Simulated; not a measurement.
# KMgH3 (Pm-3m): phonons and vibrational spectra

The cell of KMgH3 (Pm-3m) is at rest. What are its phonons?

Calculated with an electronic-structure code; DFT LDA, scalar-relativistic, plane waves, PseudoDojo norm-conserving pseudopotentials.

## (1) The starting structure

The structure is cubic, space group Pm-3m (No. 221). The conventional cell has a = 3.914 Å, b = 3.914 Å, c = 3.914 Å, α = 90.00°, β = 90.00°, γ = 90.00°. Nearest to K lie 12 H at 2.77 Å. Nearest to Mg lie 6 H at 1.96 Å. Nearest to H lie 2 Mg at 1.96 Å and 4 K at 2.77 Å and 8 H at 2.77 Å. Farther neighbours are not listed.

## (2) Linear response at the zone centre

The cell comes from relaxations at this level that are not shown. The zone centre is the only wavevector solved here; it holds the modes that light can see, as far as symmetry allows. The response to a homogeneous field gives the Born charges and the dielectric tensor, and its change with displacement the Raman tensors.

input.yaml

```yaml
crystal:
  lattice:
    - [3.9141978638, 0.0, 0.0]
    - [0.0, 3.9141978638, 0.0]
    - [0.0, 0.0, 3.9141978638]
  atoms:
    - { symbol: K, position: [0.0, 0.0, 0.0] }
    - { symbol: Mg, position: [0.5, 0.5, 0.5] }
    - { symbol: H, position: [0.0, 0.5, 0.5] }
    - { symbol: H, position: [0.5, 0.0, 0.5] }
    - { symbol: H, position: [0.5, 0.5, 0.0] }
kpoints:
  mp_grid: { grid: [8, 8, 8] }
hamiltonian:
  xc: lda
  pseudopotentials: { kind: nc, accuracy: standard }
scf:
  occupations: { method: fixed }
output:
  eigenvalues: true
phonons:
  method: dfpt
  dielectric: true
  rigid_motions: translations
  raman: true
```

Launch:

```console
$ dft run input.yaml --threads 4 --pin off --max-ram 7168MiB --backend cpu --events-out ev --progress --plain --runs-dir out
```

What it wrote:

```text
Engine: dft, aarch64-unknown-linux-gnu
Pseudopotentials: kind: nc
Pseudopotential: K, nc, valence charge 9, recommended cutoff 979.609905 eV (normal), K.nc.paw (PseudoDojo's, or run here from an input of PseudoDojo's; its table is named by hamiltonian.pseudopotentials.accuracy)
Pseudopotential: Mg, nc, valence charge 10, recommended cutoff 1142.878222 eV (normal), Mg.nc.paw (PseudoDojo's, or run here from an input of PseudoDojo's; its table is named by hamiltonian.pseudopotentials.accuracy)
Pseudopotential: H, nc, valence charge 1, recommended cutoff 1006.821291 eV (normal), H.nc.paw (PseudoDojo's, or run here from an input of PseudoDojo's; its table is named by hamiltonian.pseudopotentials.accuracy)
Functional definition: SPW92
  exchange = slater_x
  correlation = pw_c
Crystal: 5 atoms, lattice volume = 59.969 Å³
Basis set: ecut = 1142.878222 eV, 5257 PW (Γ), exchange–correlation on 90×90×90 points (8 copies of the dense FFT grid, shifted against one another)
Bands: 16, of which v1, the nominal top of the filled ones, is band 11 counted from 1 (10 counted from 0)
Symmetry: 48 space group operations
k-points: 170 of 512 (irreducible under 2 space group operations, time reversal used)
Non-local potential: K, projectors of the file, l = 0: 2, l = 1: 2, l = 2: 2
Non-local potential: Mg, projectors of the file, l = 0: 2, l = 1: 2
Non-local potential: H, projectors of the file, l = 0: 2, l = 1: 1
Initial density: superposition of atomic densities (chi_scale 0.1, normalization cell, long waves kept (reshape's long-wave potential 0.00 eV rms))
Initial wavefunctions: pseudopotential atomic-orbital guess
Functional: x = slater, c = lda
SCF iter   1: F=—  HF=-2476.707386 eV  |F-HF|=—  |Δ(HF+E_count)|=         —  Δρ=6.76e-2  dr2=2.47e0  ethr=3.10e-3  ⟨swp⟩=5.4  Hψ=13701  notcnv=0  defer=426
preconditioner: auto → Resta (q_TF=auto, 2.308 Å⁻¹)  ε∞=2.4  [insulator: Δε(μ)=3.587 eV  Ē_g=13.837 eV  n_scr=18 (ndim 8)  ℏωp=16.6 eV  f_vac=0.000  ε∞_Penn≈2.4]
SCF iter   2: F=—  HF=-2475.923497 eV  |F-HF|=—  |Δ(HF+E_count)|=   7.84e-1  Δρ=2.79e-2  dr2=5.03e-1  ethr=3.10e-3  ⟨swp⟩=2.8  Hψ=5132  notcnv=0  defer=474
SCF iter   3: F=—  HF=-2475.730963 eV  |F-HF|=—  |Δ(HF+E_count)|=   1.93e-1  Δρ=4.12e-3  dr2=3.83e-3  ethr=2.29e-3  ⟨swp⟩=2.3  Hψ=3499  notcnv=0  defer=474
SCF iter   4: F=—  HF=-2475.732880 eV  |F-HF|=—  |Δ(HF+E_count)|=   1.92e-3  Δρ=7.86e-4  dr2=1.29e-4  ethr=1.74e-5  ⟨swp⟩=3.0  Hψ=5141  notcnv=0  defer=509
SCF iter   5: F=—  HF=-2475.732849 eV  |F-HF|=—  |Δ(HF+E_count)|=   3.14e-5  Δρ=9.91e-5  dr2=2.14e-6  ethr=5.88e-7  ⟨swp⟩=2.0  Hψ=4160  notcnv=0  defer=507
SCF iter   6: F=—  HF=-2475.732809 eV  |F-HF|=—  |Δ(HF+E_count)|=   4.02e-5  Δρ=1.85e-5  dr2=1.12e-7  ethr=9.72e-9  ⟨swp⟩=3.4  Hψ=5075  notcnv=0  defer=481
SCF iter   7: F=—  HF=-2475.732809 eV  |F-HF|=—  |Δ(HF+E_count)|=   2.91e-8  Δρ=4.11e-6  dr2=5.57e-9  ethr=5.08e-10  ⟨swp⟩=2.3  Hψ=4428  notcnv=0  defer=481
SCF iter   8: F=—  HF=-2475.732809 eV  |F-HF|=—  |Δ(HF+E_count)|=  3.90e-10  Δρ=6.85e-7  dr2=1.03e-10  ethr=2.53e-11  ⟨swp⟩=2.9  Hψ=4557  notcnv=0  defer=481
SCF iter   9: F=-2475.732809 eV  HF=-2475.732809 eV  |F-HF|=9.09e-13  |Δ(HF+E_count)|=  5.18e-11  Δρ=5.79e-8  dr2=1.19e-12  ethr=1.00e-12  ⟨swp⟩=18.0  Hψ=25279  notcnv=0
SCF 1 converged in 9 iterations: F = -2475.732809 eV  dr2 = 1.19e-12
DFPT response loops at Γ: preconditioner auto → none (the input reference at scf.mixing.eps_inf says where Resta's filter doesn't serve); β = 0.50; Broyden in place of MSR1
── the response to a field inside a basis, on 10×10×10 k-points: an SCF that follows is theirs, and a resumed run solves both again ──
Bands: 12, of which v1, the nominal top of the filled ones, is band 11 counted from 1 (10 counted from 0)
k-points: 35 of 1000
Initial density: handed on by an earlier stage of this run
Initial wavefunctions: pseudopotential atomic-orbital guess (no wavefunctions were taken with the density)
Eigensolver: Dense (35 Hₖ)
SCF iter   1: F=—  HF=-2475.729310 eV  |F-HF|=—  |Δ(HF+E_count)|=         —  Δρ=7.68e-5  dr2=4.69e-7  ethr=1.00e-1
preconditioner: auto → Resta (q_TF=auto, 2.308 Å⁻¹)  ε∞=3.0  [insulator: Δε(μ)=2.645 eV  Ē_g=11.766 eV  n_scr=18 (ndim 8)  ℏωp=16.6 eV  f_vac=0.000  ε∞_Penn≈3.0]
SCF iter   2: F=—  HF=-2475.729310 eV  |F-HF|=—  |Δ(HF+E_count)|=   3.61e-7  Δρ=4.00e-5  dr2=1.42e-7  ethr=2.13e-9
SCF iter   3: F=—  HF=-2475.729311 eV  |F-HF|=—  |Δ(HF+E_count)|=   1.53e-7  Δρ=1.63e-6  dr2=5.87e-10  ethr=6.47e-10
SCF iter   4: F=-2475.729311 eV  HF=-2475.729311 eV  |F-HF|=1.64e-11  |Δ(HF+E_count)|=  3.12e-10  Δρ=3.76e-7  dr2=2.01e-11  ethr=2.67e-12
SCF 1 converged in 4 iterations: F = -2475.729311 eV  dr2 = 2.01e-11
DFPT response loops at Γ: mixed as the last ones told, above
DFPT response loops at Γ: mixed as the last ones told, above
DFPT response loops at Γ: mixed as the last ones told, above
SCF converged after 9 iterations
Free energy (F): -2475.732809 eV
Harris-Foulkes:  -2475.732809 eV  (|F-HF|=9.09e-13)
Internal energy: -2475.732809 eV  (E = F + TS)
E sigma→0 (E₀):  -2475.732809 eV
Fermi energy:    3.629259 eV
--- Per-component energies (eV) ---
  E_band       = -459.339983
  E_kinetic    = 1246.719768
  E_local      = -2409.586880  (includes V_loc(G=0)·N_el)
  E_nonlocal   = -385.523796
  E_hartree    = 781.276479
  E_xc         = -407.936194
  E_vxc        = -473.502032  (∫ρ·V_xc dr)
  E_ewald      = -1300.682185
  E_smearing   = -0.000000  (= −TS)
  E_closure    = 0.000000  (closes the sum)
  Σ components = -2475.732809   (vs F -2475.732809, Δ=0.00e0)
--- Band table (eV; the first three rows and the last of 170) ---
  k-point 0: bands = [... 7 lower, -8.7101, -2.2941, 3.0620, 3.0620, 9.4189, 9.4189, 9.4189, 11.6678, ... 1 higher]
  k-point 1: bands = [... 7 lower, -8.7059, -2.1247, 2.8058, 3.1330, 9.3272, 9.3272, 9.5061, 11.1940, ... 1 higher]
  k-point 2: bands = [... 7 lower, -8.6957, -1.6493, 2.1147, 3.3190, 9.1058, 9.1058, 9.9429, 10.2577, ... 1 higher]
  k-point 169: bands = [... 7 lower, -8.8965, 1.3104, 1.3104, 1.3104, 5.9570, 9.2504, 9.2504, 9.2504, ... 1 higher]
--- Phonons (Γ-DFPT): 4 representative perturbations + reference, on 170 of 512 k-points (Σ response iterations 12) ---
  k mesh reduced under 2 symmetry operations, with k and −k counted as one. Each operation leaves every solved perturbation unchanged. A smaller set is not considered because the run solves the response to a homogeneous field
  ASR residual: 7.488e-5 → 0.000e0 eV/Å²; symmetrization residual: 2.762e-6 eV/Å²
  ASR residual per site (eV/Å²): 4.75e-6 7.49e-5 6.74e-6 6.74e-6 6.74e-6
  Γ frequencies (cm⁻¹): 0.00 0.00 0.00 196.23 196.23 196.23 594.91 594.91 594.91 637.44 637.44 637.44 1270.69 1270.69 1270.69
  ε∞ (high-frequency dielectric tensor):
        3.810220    -0.000000     0.000000
        0.000000     3.810220    -0.000000
       -0.000000     0.000000     3.810220
  ε⁰ (static dielectric tensor: ions relaxed, cell fixed):
        8.997993    -0.000000     0.000000
       -0.000000     8.997993     0.000000
        0.000000     0.000000     8.997993
  ε⁰ − ε∞ (ionic part):
        5.187772    -0.000000     0.000000
       -0.000000     5.187772     0.000000
        0.000000     0.000000     5.187772
  softest optical mode at Γ: 196.23 cm⁻¹; the repairs (sum rule, projections) moved no ω² at Γ by more than (3.60 cm⁻¹)²
  Born effective charges Z* (e; rows j = field, columns β = displacement):
    site 0:
         0.94927   -0.00000   -0.00000
        -0.00000    0.94927    0.00000
         0.00000    0.00000    0.94927
    site 1:
         1.84167    0.00000   -0.00000
        -0.00000    1.84167    0.00000
         0.00000    0.00000    1.84167
    site 2:
        -1.18634   -0.00000   -0.00000
         0.00000   -0.80229    0.00000
         0.00000    0.00000   -0.80229
    site 3:
        -0.80229   -0.00000   -0.00000
         0.00000   -1.18634    0.00000
         0.00000    0.00000   -0.80229
    site 4:
        -0.80229    0.00000    0.00000
        -0.00000   -0.80229    0.00000
         0.00000    0.00000   -1.18634
  Z* charge neutrality: 5.107e-6 e pre-enforcement
  k-mesh period / interband length: 31.3 Å / 1.51 Å = 20.78 at k = (0.0000, 0.0000, -0.5000), direct gap 5.172 eV — 14 or more, which is no proof of convergence
  Raman tensors (in the event stream and the table raman_tensors.tsv): an entry may err by 9.8e-4 Å², one of the second-order susceptibility by 2.4e-19 pm/V (basis, points and sum rule); their sum over the sites missed zero by 1.311e-20 Å² ahead of its enforcement
  optical modes at Γ without the LO–TO term, one row a degenerate level:
      ω (cm⁻¹)  modes    IR ((D/Å)²/amu)  static Raman (Å⁴/amu)  depolarisation
        196.23      3             0.4213                 0.0000               —
        594.91      3           138.4090                 0.0000               —
        637.44      3             0.0000                 0.0000               —
       1270.69      3            57.4542                 0.0000               —
  optical modes at Γ + LO–TO along q̂ = [1.0000, 0.0000, 0.0000]:
      ω (cm⁻¹)  modes    IR ((D/Å)²/amu)  static Raman (Å⁴/amu)  depolarisation
        196.23      2             0.2809                 0.0000               —
        197.58      1             0.0228                 0.0000               —
        594.91      2            92.2727                 0.0000               —
        637.44      3             0.0000                 0.0000               —
        844.89      1            30.1989                 0.0000               —
       1270.69      2            38.3028                 0.0000               —
       1365.62      1            35.2065                 0.0000               —
  optical modes at Γ + LO–TO along q̂ = [0.0000, 1.0000, 0.0000]:
      ω (cm⁻¹)  modes    IR ((D/Å)²/amu)  static Raman (Å⁴/amu)  depolarisation
        196.23      2             0.2809                 0.0000               —
        197.58      1             0.0228                 0.0000               —
        594.91      2            92.2727                 0.0000               —
        637.44      3             0.0000                 0.0000               —
        844.89      1            30.1989                 0.0000               —
       1270.69      2            38.3028                 0.0000               —
       1365.62      1            35.2065                 0.0000               —
  optical modes at Γ + LO–TO along q̂ = [0.0000, 0.0000, 1.0000]:
      ω (cm⁻¹)  modes    IR ((D/Å)²/amu)  static Raman (Å⁴/amu)  depolarisation
        196.23      2             0.2809                 0.0000               —
        197.58      1             0.0228                 0.0000               —
        594.91      2            92.2727                 0.0000               —
        637.44      3             0.0000                 0.0000               —
        844.89      1            30.1989                 0.0000               —
       1270.69      2            38.3028                 0.0000               —
       1365.62      1            35.2065                 0.0000               —
```

The job ended after 7.4 min (4 threads of Arm Neoverse N1, shared host; peak memory 2.3 GiB).

Reading the cycles: dr2 is the Hartree energy of the density residual (eV), the measure of convergence; HF is the Harris–Foulkes estimate of the energy, which meets the free energy F at convergence.

Numbers from this step:

* gap on the k-mesh: 2.328 eV
* volume per atom: 11.99 Å³
* sum-rule residual before enforcement: 7.49e-5 eV/Å²
* miss of the charge sum rule: 5.11e-6 e
* point group: m-3m
* highest optical mode at the zone centre (no LO-TO term): 1271 cm⁻¹
* lowest optical zone-centre mode: 196.2 cm⁻¹
* mean high-frequency dielectric constant: 3.810
* largest Born charge (third of the trace): 1.842 e
* mean static dielectric constant: 8.998
* top of the zone-centre spectrum with the field: 1366 cm⁻¹

Without the LO-TO term. Patterns of degenerate modes are one choice out of their space. Modes at Γ, with each element's share of the kinetic energy:

| mode | frequency (cm⁻¹) | symmetry | K % | Mg % | H % |
| --- | --- | --- | --- | --- | --- |
| 1 | 0.0 | acoustic | 59 | 37 | 5 |
| 2 | 0.0 | acoustic | 59 | 37 | 5 |
| 3 | 0.0 | acoustic | 59 | 37 | 5 |
| 4 | 196.2 | T1u | 41 | 57 | 3 |
| 5 | 196.2 | T1u | 41 | 57 | 3 |
| 6 | 196.2 | T1u | 41 | 57 | 3 |
| 7 | 594.9 | T1u | 0 | 5 | 94 |
| 8 | 594.9 | T1u | 0 | 5 | 94 |
| 9 | 594.9 | T1u | 0 | 5 | 94 |
| 10 | 637.4 | T2u | 0 | 0 | 100 |
| 11 | 637.4 | T2u | 0 | 0 | 100 |
| 12 | 637.4 | T2u | 0 | 0 | 100 |
| 13 | 1270.7 | T1u | 0 | 1 | 99 |
| 14 | 1270.7 | T1u | 0 | 1 | 99 |
| 15 | 1270.7 | T1u | 0 | 1 | 99 |

Displacements in mode 5 (196.2 cm⁻¹), the largest set to 1:
```
K1   0.00 -0.67 -0.33
Mg2  0.00  1.00  0.49
H3   0.00  0.55  0.27
H4   0.00  0.71  0.27
H5   0.00  0.55  0.35
```

Displacements in mode 14 (1270.7 cm⁻¹), the largest set to 1:
```
K1   0.00  0.00  0.00
Mg2  0.00  0.00 -0.02
H3   0.00  0.01 -0.18
H4   0.00 -0.08 -0.18
H5   0.00  0.01  1.00
```

Optical modes at the zone centre, without and with the macroscopic field of the longitudinal modes; each column is sorted by frequency, so a row need not hold one and the same mode. Modes with and without the field, by row:

| rank among optical modes | no field (cm⁻¹) | q along (1, 0, 0) (cm⁻¹) |
| --- | --- | --- |
| 1 | 196.2 | 196.2 |
| 2 | 196.2 | 196.2 |
| 3 | 196.2 | 197.6 |
| 4 | 594.9 | 594.9 |
| 5 | 594.9 | 594.9 |
| 6 | 594.9 | 637.4 |
| 7 | 637.4 | 637.4 |
| 8 | 637.4 | 637.4 |
| 9 | 637.4 | 844.9 |
| 10 | 1271 | 1271 |
| 11 | 1271 | 1271 |
| 12 | 1271 | 1366 |

Born charge (rows field, columns displacement) (e), principal values of the symmetric part by kind of site:

| atom | atoms with these values | low | middle | high | mean |
| --- | --- | --- | --- | --- | --- |
| K1 | 1 | 0.95 | 0.95 | 0.95 | 0.95 |
| Mg2 | 1 | 1.84 | 1.84 | 1.84 | 1.84 |
| H3 | 3 | -1.19 | -0.80 | -0.80 | -0.93 |

In full for Mg2:

```
1.84 0.00 0.00
0.00 1.84 0.00
0.00 0.00 1.84
```

High-frequency dielectric tensor:

```
3.81 0.00 0.00
0.00 3.81 0.00
0.00 0.00 3.81
```

Static dielectric tensor (ions relaxed, fixed cell):

```
9.00 0.00 0.00
0.00 9.00 0.00
0.00 0.00 9.00
```

Transverse modes. Lines of the infrared spectrum (strongest = 100):

| position (cm⁻¹) | label | relative intensity |
| --- | --- | --- |
| 196 | T1u | 0.3 |
| 595 | T1u | 100 |
| 637 | T2u | 0.0 |
| 1271 | T1u | 42 |

Before it was imposed, the acoustic sum rule was missed by 7.5e-5 eV/Å² and the charge sum rule by 5.1e-6 e. Small misses are needed for a sound result but don't prove that mesh and cutoff are converged. The lowest optical mode is real, 196 cm⁻¹.

## (3) Another isotope, element H, natural mass 1.008 amu

An isotope changes the mass and not the force constants, so no new electronic calculation is needed; the shifts show which modes move this element.

The same force constants with the mass of H changed from 1.008 to 2.014 u (phonopy, no LO-TO term). Both lists are sorted by frequency; levels can cross, so a row need not hold one and the same mode. Modes under 3 cm⁻¹ are left out. Isotope shifts, by row:

| q | rank | natural mass (cm⁻¹) | changed mass (cm⁻¹) |
| --- | --- | --- | --- |
| 0 0 0 | 4 | 196.2 | 193.6 |
| 0 0 0 | 5 | 196.2 | 193.6 |
| 0 0 0 | 6 | 196.2 | 193.6 |
| 0 0 0 | 7 | 594.9 | 433.3 |
| 0 0 0 | 8 | 594.9 | 433.3 |
| 0 0 0 | 9 | 594.9 | 433.3 |
| 0 0 0 | 10 | 637.4 | 450.9 |
| 0 0 0 | 11 | 637.4 | 450.9 |
| 0 0 0 | 12 | 637.4 | 450.9 |
| 0 0 0 | 13 | 1271 | 904.7 |
| 0 0 0 | 14 | 1271 | 904.7 |
| 0 0 0 | 15 | 1271 | 904.7 |

A mode of this element alone would shift by -29.26 %. The highest zone-centre frequency without the field goes from 1270.7 to 904.7 cm⁻¹ (-28.8 %). The product of the frequency ratios over all optical modes at Γ is 0.047; the product rule, (m/m′)^(3k/2) (M′/M)^(3/2) with k = 3 such atoms and M the mass of the cell, gives 0.047.

## (4) Isotope substitution, element K, natural mass 39.0983 amu

The same for K, from 39.10 to 40.96 u.

The same force constants with the mass of K changed from 39.098 to 40.962 u (phonopy, no LO-TO term). Both lists are sorted by frequency; levels can cross, so a row need not hold one and the same mode. Modes under 3 cm⁻¹ are left out. Isotope shifts, by row:

| q | rank | natural mass (cm⁻¹) | changed mass (cm⁻¹) |
| --- | --- | --- | --- |
| 0 0 0 | 4 | 196.2 | 194.4 |
| 0 0 0 | 5 | 196.2 | 194.4 |
| 0 0 0 | 6 | 196.2 | 194.4 |
| 0 0 0 | 7 | 594.9 | 594.9 |
| 0 0 0 | 8 | 594.9 | 594.9 |
| 0 0 0 | 9 | 594.9 | 594.9 |
| 0 0 0 | 10 | 637.4 | 637.4 |
| 0 0 0 | 11 | 637.4 | 637.4 |
| 0 0 0 | 12 | 637.4 | 637.4 |
| 0 0 0 | 13 | 1271 | 1271 |
| 0 0 0 | 14 | 1271 | 1271 |
| 0 0 0 | 15 | 1271 | 1271 |

A mode of this element alone would shift by -2.30 %. The highest zone-centre frequency without the field goes from 1270.7 to 1270.7 cm⁻¹ (-0.0 %). The product of the frequency ratios over all optical modes at Γ is 0.972; the product rule, (m/m′)^(3k/2) (M′/M)^(3/2) with k = 1 such atoms and M the mass of the cell, gives 0.972.

## (5) Isotope substitution, element Mg, natural mass 24.305 amu

The same for Mg, from 24.30 to 25.98 u.

A mode of this element alone would shift by -3.28 %. The highest zone-centre frequency without the field goes from 1270.7 to 1270.2 cm⁻¹ (-0.0 %). The product of the frequency ratios over all optical modes at Γ is 0.939; the product rule, (m/m′)^(3k/2) (M′/M)^(3/2) with k = 1 such atoms and M the mass of the cell, gives 0.939.

## (6) Outcome

| Property | Result |
| --- | --- |
| space group (within 0.01 Å) | Pm-3m |
| volume per atom | 12.0 Å³ |
| gap on the k-mesh | 2.33 eV |
| highest optical mode at the zone centre (no LO-TO term) | 1271 cm⁻¹ |
| top of the zone-centre spectrum with the field | 1366 cm⁻¹ |
| lowest optical zone-centre mode | 196 cm⁻¹ |
| mean high-frequency dielectric constant | 3.81 |
| mean static dielectric constant | 9.00 |
| largest Born charge (third of the trace) | 1.84 e |
| imaginary modes at Γ (the only wavevector solved) | none |

The structure is stable against zone-centre distortions, since no mode there is imaginary; other wavevectors were not solved, so zone-boundary instabilities are untested. Without the field, the optical modes at Γ span 196 to 1271 cm⁻¹. No dispersion was computed. The highest mode in this list at Γ, 1270.7 cm⁻¹, is mostly motion of H (99 % of the kinetic energy). With the macroscopic field of the longitudinal modes the top of the zone-centre spectrum lies at 1366 cm⁻¹, against 1271 cm⁻¹ without it. Lattice motion raises the mean dielectric constant from 3.810 to 8.998. The strongest infrared line is at 595 cm⁻¹. No mode is Raman active to first order. These are harmonic frequencies at zero temperature: anharmonic shifts, linewidths and thermal expansion are left out.

[Logs are printed without paths, hosts, clocks, repeated set-up lines and the standing remarks that a program may print on its own settings, such as how far it seeks lower states.]

[Hosts, paths, dates, database ids (printed as entryN), source tags and the programs' standing remarks are cut or masked in the printed files.]
